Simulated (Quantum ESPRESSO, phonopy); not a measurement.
# CdF2: zero-point energy against volume, fitted and tested on a withheld row

System: CdF2, 1 Cd and 2 F in the cell, space group Fm-3m. From the study “Grüneisen parameters and expansion of CdF2 (Fm-3m)”.

Method: DFT LDA, scalar-relativistic, plane waves, GBRV ultrasoft pseudopotentials (Quantum ESPRESSO 7.5). Settings shared by all rows: cutoff 45 Ry. The q-mesh is coarse, and the expansion can converge slowly with it.

Computed values, one withheld:

```csv
volume (Å³/atom),zero-point energy (meV/atom)
12.085,45.930
12.272,44.593
12.459,43.270
12.646,?
12.832,40.700
13.019,39.440
13.206,38.207
```

**Question.** Choose a law, fit it, and give the withheld zero-point energy (volume = 12.646 Å³/atom).

**Law.** The zero-point energy is half the sum of ħω, so with a mean Grüneisen parameter its logarithm is a straight line in u = ln(V/12.646). In symbols, ln E_zp = c0 + c1 u, with zero-point energy in meV/atom.

**Fit.** Least squares on 6 rows: the means are -5.4917e-4 for u and 3.73603 for ln E_zp; the sums about the means are Sxx = 0.00611607 and Sxy = -0.012696. So c1 = Sxy/Sxx = -2.07585 and c0 = 3.73603 − c1 × (-5.4917e-4) = 3.73489.

| volume (Å³/atom) | u | ln E_zp | computed | fit | computed − fit |
| --- | --- | --- | --- | --- | --- |
| 12.085 | -0.045376 | 3.8271 | 45.930 | 46.0204 | -0.0904 |
| 12.272 | -0.030021 | 3.7976 | 44.593 | 44.5766 | 0.0164 |
| 12.459 | -0.014898 | 3.7675 | 43.270 | 43.1989 | 0.0711 |
| 12.832 | 0.014601 | 3.7062 | 40.700 | 40.6330 | 0.0670 |
| 13.019 | 0.029069 | 3.6748 | 39.440 | 39.4308 | 0.0092 |
| 13.206 | 0.04333 | 3.6430 | 38.207 | 38.2806 | -0.0736 |

The slope gives a mean γ = −c1 = 2.08, weighted by frequency.

**Prediction.** At volume = 12.646 Å³/atom, u = 0, the fit gives ln E_zp = 3.7349, so the law predicts 41.8834 meV/atom. The computed value is 41.973 meV/atom, 0.0896 above the prediction (0.2 % of it). The row lies between fitted rows, so this is an interpolation.

Measured cost of this study's runs, whether or not they are used above (LDA, CdF2, cutoff 45 Ry), on shared hosts:

| program | run | atoms | k-mesh | supercell | hardware | runs | wall time |
| --- | --- | --- | --- | --- | --- | --- | --- |
| Quantum ESPRESSO's pw.x | SCF | 3 | 6×6×6 | – | 8 MPI ranks of Arm Neoverse N1 | 1 | 2.5 s |
| Quantum ESPRESSO's pw.x | cell relaxation | 3 | 8×8×8 | – | 8 MPI ranks of Arm Neoverse N1 | 1 | 14 s |
| Quantum ESPRESSO's pw.x | SCF | 3 | 8×8×8 | – | 8 MPI ranks of Arm Neoverse N1 | 7 | 3.9 to 4.6 s each |
| Quantum ESPRESSO's ph.x | phonons by linear response | 3 | 8×8×8 | – | 8 MPI ranks of Arm Neoverse N1 | 7 | 79 to 96 s each |
| Quantum ESPRESSO's pw.x | SCF | 24 in the unit cell | 3×3×3 | 2×2×2 | 4 MPI ranks of Arm Neoverse N1 | 8 | 3.3 to 5 min each |

Each time is that of one step. Some steps read the files of earlier runs, which need not all be listed here.

[Logs are printed without paths, hosts, clocks, repeated set-up lines and the standing remarks that a program may print on its own settings, such as how far it seeks lower states.]

[Hosts, paths, dates, database ids (printed as entryN), source tags and the programs' standing remarks are cut or masked in the printed files.]

[A step with changed settings may run another functional than the one named; its input shows which.]
